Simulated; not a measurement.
## VClO: orbital moments and g values

What g values does VClO have, along which axes, and how far do they hang on the level of theory?

Calculated with an electronic-structure code; DFT, PBE+U, plane-wave PAW, PAW set soft_2, collinear spin, scalar-relativistic.

## (1) The starting structure

It takes space group Pmmn (No. 59, orthorhombic). Conventional cell: a = 3.300 Å, b = 3.780 Å, c = 7.910 Å, α = 90.00°, β = 90.00°, γ = 90.00°. Nearest to V lie 4 O at 1.97 to 2.08 Å and 2 Cl at 2.36 Å. Nearest to Cl lie 2 V at 2.36 Å. Nearest to O lie 4 V at 1.97 to 2.08 Å. Farther neighbours and most contacts between anions are not listed.

The structure is an entry of the Crystallography Open Database.

The 2 V moments of the cell that is run start parallel. In a paramagnet exchange averages the ions' tensors into one line, which the cell's tensor stands for; it tells nothing where the spins pair up instead.

## (2) Ground state and spin-orbit pass

One collinear run gives the spin density, also at the nuclei; a second pass then couples the two spin channels by spin-orbit coupling for several directions of the moment, which gives orbital moments and direction energies. U = 3 eV on V is meant to offset the tendency of semilocal functionals to spread the spin.

File input.yaml:

```yaml
crystal:
  lattice:
    - [3.3, 0.0, 0.0]
    - [0.0, 3.78, 0.0]
    - [0.0, 0.0, 7.91]
  atoms:
    - { symbol: V, position: [0.5, 0.0, 0.8852], spin: 2.0 }
    - { symbol: V, position: [0.0, 0.5, 0.1148], spin: 2.0 }
    - { symbol: Cl, position: [0.0, 0.0, 0.6721] }
    - { symbol: Cl, position: [0.5, 0.5, 0.3279] }
    - { symbol: O, position: [0.0, 0.0, 0.0458] }
    - { symbol: O, position: [0.5, 0.5, 0.9542] }
magnetization:
  spin_polarized: true
kpoints:
  mp_grid: { grid: [6, 5, 3] }
scf:
  lower_state_search: "off"
  occupations: { method: fermi_dirac, width: 0.01 }
hamiltonian:
  xc: pbe
  hubbard: [{ species: V, l: d, u_eff: 3 }]
output:
  efg:
    contact_densities: true
    quadrupole_moments_barn: { V: -0.052, Cl: -0.08112, O: -0.02558 }
  forces: true
  eigenstates:
    nscf_kmesh: { grid: [6, 5, 3] }
    top_band: c53
    magnetocrystalline_anisotropy:
      directions:
# [... lines on directions and stored grids left out ...]
```

On the command line:

```bash
> dft run input.yaml --threads 2 --pin off --max-ram 5120MiB --backend cpu --events-out ev --progress --plain --runs-dir out
```

Numbers of over 12 decimals in the logs are rounded to 6 here.

What it wrote:

```text
[...]
Engine: dft, x86_64-unknown-linux-gnu
Pseudopotentials: kind: paw
Pseudopotential: V, paw, valence charge 13, recommended cutoff 420 eV (normal), V.paw
Pseudopotential: Cl, paw, valence charge 7, recommended cutoff 420 eV (normal), Cl.paw
Pseudopotential: O, paw, valence charge 6, recommended cutoff 420 eV (normal), O.paw
Functional definition: PBE
  parameter kappa = 0.804
  parameter beta = 0.066725
  exchange = pbe_x(kappa = kappa, mu = beta*pi^2/3)
  correlation = pbe_c(beta = beta)
Crystal: 6 atoms, lattice volume = 98.669 Å³
Basis set: ecut = 420 eV, 1957 PW (Γ), exchange–correlation on 48×54×108 points (8 copies of the dense FFT grid, shifted against one another)
Bands: 34, of which v1, the nominal top of the filled ones, is band 26 counted from 1 (25 counted from 0)
Symmetry: 8 space group operations
Space group: Pmmn (ITA 59), of the structure as read, at distance tolerance 4.6e-5 Å
Magnetic group: BNS 59.405 (UNI 503), of the structure as read, at distance tolerance 4.6e-5 Å
k-points: 24 of 90
Non-local potential: V, projectors of the file, l = 0: 3, l = 1: 2, l = 2: 3, l = 3: 1
Non-local potential: Cl, projectors of the file, l = 0: 2, l = 1: 2, l = 2: 2
Non-local potential: O, projectors of the file, l = 0: 2, l = 1: 2, l = 2: 1
PAW form: soft (Blöchl's): semilocal exchange-correlation on the pseudo side does not see the compensation charge
PAW one-centre angular grid: V, 590 points (default); XC on 64 Gauss nodes
PAW one-centre angular grid: Cl, 110 points (default); XC on 64 Gauss nodes
PAW one-centre angular grid: O, 110 points (default); XC on 64 Gauss nodes
Initial density: superposition of atomic densities (chi_scale 0.1, normalization cell, long waves kept (reshape's long-wave potential 0.52 eV rms))
Starting moments: Σ|m| = 4 μB on 2 of 6 sites
Initial wavefunctions: pseudopotential atomic-orbital guess
Functional: x = pbe(κ = 0.804, μ = 0.219515), c = pbe(β = 0.066725)
SCF iter   1: F=—  HF=-9128.336951 eV  |F-HF|=—  |Δ(HF+E_count)|=         —  Δρ=1.60e-1 (↑1.60e-1 ↓7.63e-2)  dr2=1.51e2  dr2_m=1.89e0  M=4.104 μB ∫|m|=7.082 μB  β_m=1.00  ethr=3.10e-3  ⟨swp⟩=6.9  Hψ=6848  notcnv=0
preconditioner: auto → Kerker (q_TF=auto, 2.452 Å⁻¹)  [metal: Δε(μ)=0.013 eV  Ē_g=8.043 eV  σ=0.010 eV  W_gap=0.31  n_scr=22 (ndim 8)  ℏωp=22.4 eV  f_vac=0.068  D(μ)=2.65/eV (n_scr^D=16)]
spin=Collinear: Kerker preconditioning applied to the charge; magnetization (m = ρ↑ − ρ↓) channel mixes plain (no charge-response kernel on spin).
SCF iter   2: F=—  HF=-9120.385336 eV  |F-HF|=—  |Δ(HF+E_count)|=    7.95e0  Δρ=4.33e-2 (↑4.33e-2 ↓2.69e-2)  dr2=7.98e0  dr2_m=5.16e-1  M=4.000 μB ∫|m|=5.321 μB  β_m=0.30  ethr=3.10e-3  ⟨swp⟩=3.3  Hψ=3907  notcnv=0  defer=125
preconditioner: auto → Resta (q_TF=auto, 2.452 Å⁻¹)  ε∞=6.1  [insulator: Δε(μ)=0.089 eV  Ē_g=9.969 eV  σ=0.010 eV  W_gap=0.52  n_scr=22 (ndim 8)  ℏωp=22.4 eV  f_vac=0.030  D(μ)=4.36/eV (n_scr^D=38)  ε∞_Penn≈6.1]
spin=Collinear: Resta preconditioning applied to the charge; magnetization (m = ρ↑ − ρ↓) channel mixes plain (no charge-response kernel on spin).
SCF iter   3: F=—  HF=-9119.983158 eV  |F-HF|=—  |Δ(HF+E_count)|=   4.02e-1  Δρ=3.23e-2 (↑3.23e-2 ↓1.79e-2)  dr2=3.18e0  dr2_m=3.43e-1  M=4.000 μB ∫|m|=5.112 μB  β_m=0.30  ethr=3.10e-3  ⟨swp⟩=3.2  Hψ=3375  notcnv=0  defer=112
SCF iter   4: F=—  HF=-9119.800755 eV  |F-HF|=—  |Δ(HF+E_count)|=   1.82e-1  Δρ=2.19e-2 (↑2.19e-2 ↓1.43e-2)  dr2=6.23e-1  dr2_m=2.21e-1  M=4.000 μB ∫|m|=4.941 μB  β_m=0.30  ethr=3.10e-3  ⟨swp⟩=2.4  Hψ=2574  notcnv=0  defer=111
SCF iter   5: F=—  HF=-9119.956657 eV  |F-HF|=—  |Δ(HF+E_count)|=   1.56e-1  Δρ=1.73e-2 (↑1.73e-2 ↓1.25e-2)  dr2=1.14e-1  dr2_m=1.79e-1  M=4.000 μB ∫|m|=4.736 μB  β_m=0.30  ethr=1.20e-3  ⟨swp⟩=2.4  Hψ=2810  notcnv=0  defer=104
SCF iter   6: F=—  HF=-9120.210767 eV  |F-HF|=—  |Δ(HF+E_count)|=   2.54e-1  Δρ=1.67e-2 (↑1.67e-2 ↓1.02e-2)  dr2=7.00e-2  dr2_m=1.47e-1  M=4.000 μB ∫|m|=4.609 μB  β_m=0.30  ethr=2.19e-4  ⟨swp⟩=2.7  Hψ=2680  notcnv=0  defer=105
SCF iter   7: F=—  HF=-9120.459897 eV  |F-HF|=—  |Δ(HF+E_count)|=   2.49e-1  Δρ=1.16e-2 (↑1.16e-2 ↓9.66e-3)  dr2=1.31e-2  dr2_m=9.91e-2  M=4.000 μB ∫|m|=4.509 μB  β_m=0.30  ethr=1.35e-4  ⟨swp⟩=2.9  Hψ=2988  notcnv=0  defer=105
Mixer restart at iter 7: flushing history
spin-set hold released at iteration 7 (site moments contracting): the magnetisation degrees of freedom join the quasi-Newton model from the next iteration; the mixer history was flushed
SCF iter   8: F=—  HF=-9120.637471 eV  |F-HF|=—  |Δ(HF+E_count)|=   1.78e-1  Δρ=9.70e-3 (↑9.70e-3 ↓7.20e-3)  dr2=1.14e-2  dr2_m=6.28e-2  M=4.000 μB ∫|m|=4.426 μB  β_m=0.65  ethr=2.51e-5  ⟨swp⟩=3.0  Hψ=3079  notcnv=0  defer=105
SCF iter   9: F=—  HF=-9120.886746 eV  |F-HF|=—  |Δ(HF+E_count)|=   2.49e-1  Δρ=4.41e-3 (↑2.88e-3 ↓4.41e-3)  dr2=3.74e-2  dr2_m=1.64e-3  M=4.000 μB ∫|m|=4.203 μB  β_m=0.56  ethr=2.20e-5  ⟨swp⟩=4.0  Hψ=4031  notcnv=0  defer=106
[...]
SCF iter  11: F=—  HF=-9120.882585 eV  |F-HF|=—  |Δ(HF+E_count)|=   2.02e-3  Δρ=6.12e-4 (↑6.12e-4 ↓3.68e-4)  dr2=1.54e-4  dr2_m=1.87e-4  M=4.000 μB ∫|m|=4.165 μB  β_m=0.87  ethr=1.70e-6  ⟨swp⟩=2.4  Hψ=2816  notcnv=0  defer=112
SCF iter  12: F=—  HF=-9120.883036 eV  |F-HF|=—  |Δ(HF+E_count)|=   4.51e-4  Δρ=1.33e-4 (↑1.33e-4 ↓4.11e-5)  dr2=1.90e-5  dr2_m=3.43e-6  M=4.000 μB ∫|m|=4.152 μB  β_m=0.94  ethr=2.96e-7  ⟨swp⟩=2.2  Hψ=2885  notcnv=0  defer=112
SCF iter  13: F=—  HF=-9120.883047 eV  |F-HF|=—  |Δ(HF+E_count)|=   1.15e-5  Δρ=4.44e-5 (↑4.44e-5 ↓3.35e-5)  dr2=3.63e-6  dr2_m=2.97e-7  M=4.000 μB ∫|m|=4.151 μB  β_m=0.92  ethr=3.65e-8  ⟨swp⟩=2.2  Hψ=2627  notcnv=0  defer=112
SCF iter  14: F=—  HF=-9120.883048 eV  |F-HF|=—  |Δ(HF+E_count)|=   5.76e-7  Δρ=1.67e-5 (↑1.67e-5 ↓1.22e-5)  dr2=2.92e-7  dr2_m=1.31e-7  M=4.000 μB ∫|m|=4.151 μB  β_m=0.96  ethr=6.98e-9  ⟨swp⟩=2.0  Hψ=2711  notcnv=0  defer=112
iter 15 met the thresholds in force, and the SCF goes on: an eigenvalue changes by 0.18 meV, over its tolerance of 0.06 meV (output.eigenvalues, Limitations)
SCF iter  15: F=-9120.883048 eV  HF=-9120.883048 eV  |F-HF|=1.04e-9  |Δ(HF+E_count)|=   1.19e-7  Δρ=4.22e-6 (↑4.22e-6 ↓1.59e-6)  dr2=1.90e-8  dr2_m=4.76e-9  M=4.000 μB ∫|m|=4.151 μB  β_m=0.98  ethr=1.92e-10  ⟨swp⟩=14.2  Hψ=11638  notcnv=0
iter 16 met the thresholds in force, and the SCF goes on: an eigenvalue changes by 0.06 meV, over its tolerance of 0.05 meV (output.eigenvalues, Limitations)
SCF iter  16: F=-9120.883048 eV  HF=-9120.883048 eV  |F-HF|=9.88e-10  |Δ(HF+E_count)|=   8.93e-9  Δρ=7.90e-7 (↑7.90e-7 ↓4.98e-7)  dr2=1.14e-9  dr2_m=1.41e-10  M=4.000 μB ∫|m|=4.151 μB  β_m=1.00  ethr=3.66e-11  ⟨swp⟩=5.2  Hψ=8597  notcnv=0
Mixer restart at iter 16: flushing history
SCF iter  17: F=-9120.883048 eV  HF=-9120.883048 eV  |F-HF|=4.54e-9  |Δ(HF+E_count)|=   2.58e-9  Δρ=1.10e-6 (↑1.10e-6 ↓9.53e-7)  dr2=4.87e-9  dr2_m=3.39e-11  M=4.000 μB ∫|m|=4.151 μB  ethr=2.19e-12  ⟨swp⟩=5.0  Hψ=8222  notcnv=0
SCF 1 converged in 17 iterations: F = -9120.883048 eV  dr2 = 4.87e-9
  greatest PAW one-centre occupation: 1.000 electrons in one spin orbital (limit 2), on the V atom at site 1 (counted from 0), in its partial waves of l = 0
NSCF: frozen V_eff on 24 k-points
Magnetocrystalline anisotropy: 0 of 24 k-points coupled
Magnetocrystalline anisotropy: 24 of 24 k-points coupled
SCF converged after 17 iterations
an eigenvalue changed by more than its tolerance at an iteration that met the thresholds in force, so the SCF went on 2 times, its first undamped step at iteration 16: the last check found none over its tolerance
Magnetization: 4.0000 μB (28.0000 up, 24.0000 down)
Absolute magnetization: 4.1518 μB (∫|ρ↑−ρ↓|, with the PAW one-centre terms)
Spin contamination: 0.0219 ħ² per cell (⟨S²⟩ above its minimum at these occupations)
Per-site moments (μB) at R_I (Å): [(1.530597, 0.811482), (1.530597, 0.811482), (-0.00719079, 0.972995), (-0.00719079, 0.972995), (-0.00790493, 0.811482), (-0.00790493, 0.811482)]
Free energy (F): -9120.883048 eV
Harris-Foulkes:  -9120.883048 eV  (|F-HF|=4.54e-9)
Internal energy: -9120.883048 eV  (E = F + TS)
E sigma→0 (E₀):  -9120.883048 eV
Fermi energy:    7.176363 eV
[...]
--- Forces (eV/Å), atoms counted from 1 ---
  atom   1  V      0.00000000     0.00000000    -0.16406678
  atom   2  V      0.00000000     0.00000000     0.16406678
  atom   3  Cl     0.00000000     0.00000000    -0.39484342
  atom   4  Cl     0.00000000     0.00000000     0.39484342
  atom   5  O      0.00000000     0.00000000     0.05762195
  atom   6  O      0.00000000     0.00000000    -0.05762195
  max |Σ_I F_I| component: 0.00e0 eV/Å
--- PAW observables at the nuclei: V_zz in 10²¹ V/m², potentials from the cell's mean, atoms counted from 1 ---
  atom   1  V  V_zz =    -6.984617   η = 0.5169   by run symmetry: allowed   C_q = +8.7821 MHz
            electrostatic potential = -2687.218826 V   contact ρ = 66001.029415 e/Å³   contact ρ_s (e/Å³): all electrons -1.068660, valence +2.086200
  atom   2  V  V_zz =    -6.984617   η = 0.5169   by run symmetry: allowed   C_q = +8.7821 MHz
            electrostatic potential = -2687.218826 V   contact ρ = 66001.029415 e/Å³   contact ρ_s (e/Å³): all electrons -1.068660, valence +2.086200
  atom   3  Cl V_zz =    -6.442166   η = 0.1742   by run symmetry: allowed   C_q = +12.6361 MHz
            electrostatic potential = -1776.192244 V   contact ρ = 24095.188050 e/Å³   contact ρ_s (e/Å³): all electrons +0.065556, valence +0.064127
  atom   4  Cl V_zz =    -6.442166   η = 0.1742   by run symmetry: allowed   C_q = +12.6361 MHz
            electrostatic potential = -1776.192244 V   contact ρ = 24095.188050 e/Å³   contact ρ_s (e/Å³): all electrons +0.065556, valence +0.064127
  atom   5  O  V_zz =    +1.933563   η = 0.0069   by run symmetry: allowed   C_q = -1.1960 MHz
            electrostatic potential = -621.275363 V   contact ρ = 2156.234488 e/Å³   contact ρ_s (e/Å³): all electrons -0.191770, valence -0.201469
  atom   6  O  V_zz =    +1.933563   η = 0.0069   by run symmetry: allowed   C_q = -1.1960 MHz
            electrostatic potential = -621.275363 V   contact ρ = 2156.234488 e/Å³   contact ρ_s (e/Å³): all electrons -0.191770, valence -0.201469
--- Band table (eV; the first three rows and the last of 48) ---
[...]
Occupation matrices written to <dir>
```

Run time: 29 s. Hardware: 2 threads of AMD EPYC 9R45 (Zen 5), shared host; peak memory 0.66 GiB; 55 s of CPU time.

The cell carries 4.00 μB, S = 1 on each ion. V (atom 1) has 4 O + 2 Cl at 1.97 to 2.36 Å round it and 1.53 μB in its sphere.

From the anisotropy table, summed over the spheres:

```
direction  energy (meV)  orbital moment (μB)  on atom 2 (μB)
  [1 0 0]        0.0000              -0.1245         -0.0621
  [0 1 0]       -0.0817              -0.1528         -0.0766
  [0 0 1]        0.2900              -0.0592         -0.0309
  [1 1 0]       -0.0410              -0.1386         -0.0693
  [1 0 1]        0.1449              -0.0919         -0.0465
  [0 1 1]        0.1038              -0.1060         -0.0537
  [1 1 1]        0.0692              -0.1122         -0.0565
```

With g(n) = 2.0023 + L(n)/S, L and S summed over the cell's ions (S = 2), fitted to a symmetric tensor and averaged over the point group, the principal values are:

```
     g  axis x  axis y  axis z
1.9259    0.00    1.00    0.00
1.9401    1.00    0.00    0.00
1.9727    0.00    0.00    1.00
```

The direction energies per ion, fitted to a tensor and divided by S(S − 1/2), give D = +2.67 cm⁻¹ (+80 GHz), E = +0.33 cm⁻¹ (+9.88 GHz).

Isotropic hyperfine couplings from the spin density at the nuclei:

```
atom  nucleus  atoms with this value  A_iso (MHz)
   1      ⁵¹V                      2        -93.1
   5      ¹⁷O                      2          8.6
   3     ³⁵Cl                      2          2.1
```

The ion's own value rests on core polarisation and comes out too small in this program at this level.

## (3) Levels and settings side by side

No level is known beforehand to be right for these quantities, so the functional, U and numerical settings are varied. All functionals run on PAW datasets made for PBE. Also left out: PBE, where the gap closes (under 0.06 eV), so that a single-ion reading fails.

Times are on 2 threads of AMD EPYC 9R45 (Zen 5), shared host.

```csv
run,mesh,time,moment (μB),g₁,g₂,g₃,D (MHz),A_iso ⁵¹V (MHz),A_iso ¹⁷O (MHz)
PBE+U V 3 eV,6×5×3,29 s,2.00,1.9259,1.9401,1.9727,79995,-93.1,8.6
r2SCAN,6×5×3,19 s,2.00,1.9626,1.9683,1.9782,36629,-80.9,-0.1
"PBE+U V 3 eV, cutoff 750 eV",6×5×3,36 s,2.00,1.9262,1.9402,1.9727,79646,-92.9,8.6
PBEsol+U V 3 eV,6×5×3,26 s,2.00,1.8854,1.9213,1.9707,1.9e5,-89.8,11.9
```

## (4) A poor choice and what it does

One setting is now spoilt on purpose, to see whether the program objects and how far the results move.

input.yaml: that of step 2 with these lines changed.

```diff
@@ -20,4 +20,3 @@
 hamiltonian:
-  xc: pbe
-  hubbard: [{ species: V, l: d, u_eff: 3 }]
+  xc: hse06
 output:
```

What it wrote:

```text
Error: output.eigenstates.magnetocrystalline_anisotropy with hamiltonian.xc: <hybrid> — how exact exchange answers the magnetisation across the run's that the coupling raises is not made; drop magnetocrystalline_anisotropy, or use a semilocal functional
```

It took 0.03 s on 2 threads; peak memory 0.043 GiB.

The program refused the input. The fault: the pass isn't served under hybrids. The fix: run the pass with a semilocal functional, with U if needed.

## (5) Summary of results

```json
{
  "spin": "S = 1 on V (as for V³⁺ d²), 4 O + 2 Cl at 1.97 to 2.36 Å",
  "g": "1.9259, 1.9401, 1.9727",
  "D": "+2.67 cm⁻¹ (+80 GHz)",
  "E": "+0.33 cm⁻¹ (+9.88 GHz)",
  "A_iso on V, atom 1": "-93.1 MHz (⁵¹V)",
  "A_iso on O, atom 5": "8.6 MHz (¹⁷O), unsettled: -0.1 to 11.9 over the runs",
  "A_iso on Cl, atom 3": "2.1 MHz (³⁵Cl), unsettled: 1.2 to 4.5 over the runs"
}
```

As a paramagnet of local spins, VClO has S = 1 on each ion and g = 1.9259, 1.9401, 1.9727, with D = +2.67 cm⁻¹ (+80 GHz) (PBE+U V 3 eV); the run puts the contact coupling on V at -93 MHz. The shift is negative: in a shell less than half full the orbital moment opposes the spin. D > 0: the spin prefers the plane across the main axis. The run with cutoff 750 eV moves g by 0.0002. Over the levels the principal g values move by up to 0.0772. Over the levels whose D holds up it spans +1.22 cm⁻¹ (+36.6 GHz) to +6.26 cm⁻¹ (+188 GHz). Orbital moments are counted in the atomic spheres alone. The contact coupling of a d ion comes from core polarisation, which the runs underestimate, at times by more than half, by the functional and perhaps by the program's treatment of the core; the orbital part of the hyperfine coupling isn't included. This ion's orbital ground state is degenerate or nearly so in a regular site, where one determinant with spin-orbit coupling in second variation is unsure and g hangs on the level. The parallel pattern is a device, not a claim about the crystal's order. In it the couplings also hold the fields sent by neighbouring ions, which cancel in part in other patterns, so they aren't those of a dilute ion. In a concentrated magnet the direction energies also hold anisotropic exchange.

[Logs are printed without paths, hosts, clocks, repeated set-up lines and the standing remarks that a program may print on its own settings, such as how far it seeks lower states.]

[Hosts, paths, dates, database ids (printed as entryN), source tags and the programs' standing remarks are cut or masked in the printed files.]

[A later check with an all-electron program, on Mn²⁺ in one crystal, gave about the same coupling, so for Mn the shortfall against experiment is probably not the program's treatment of the core; other ions were not checked so.]
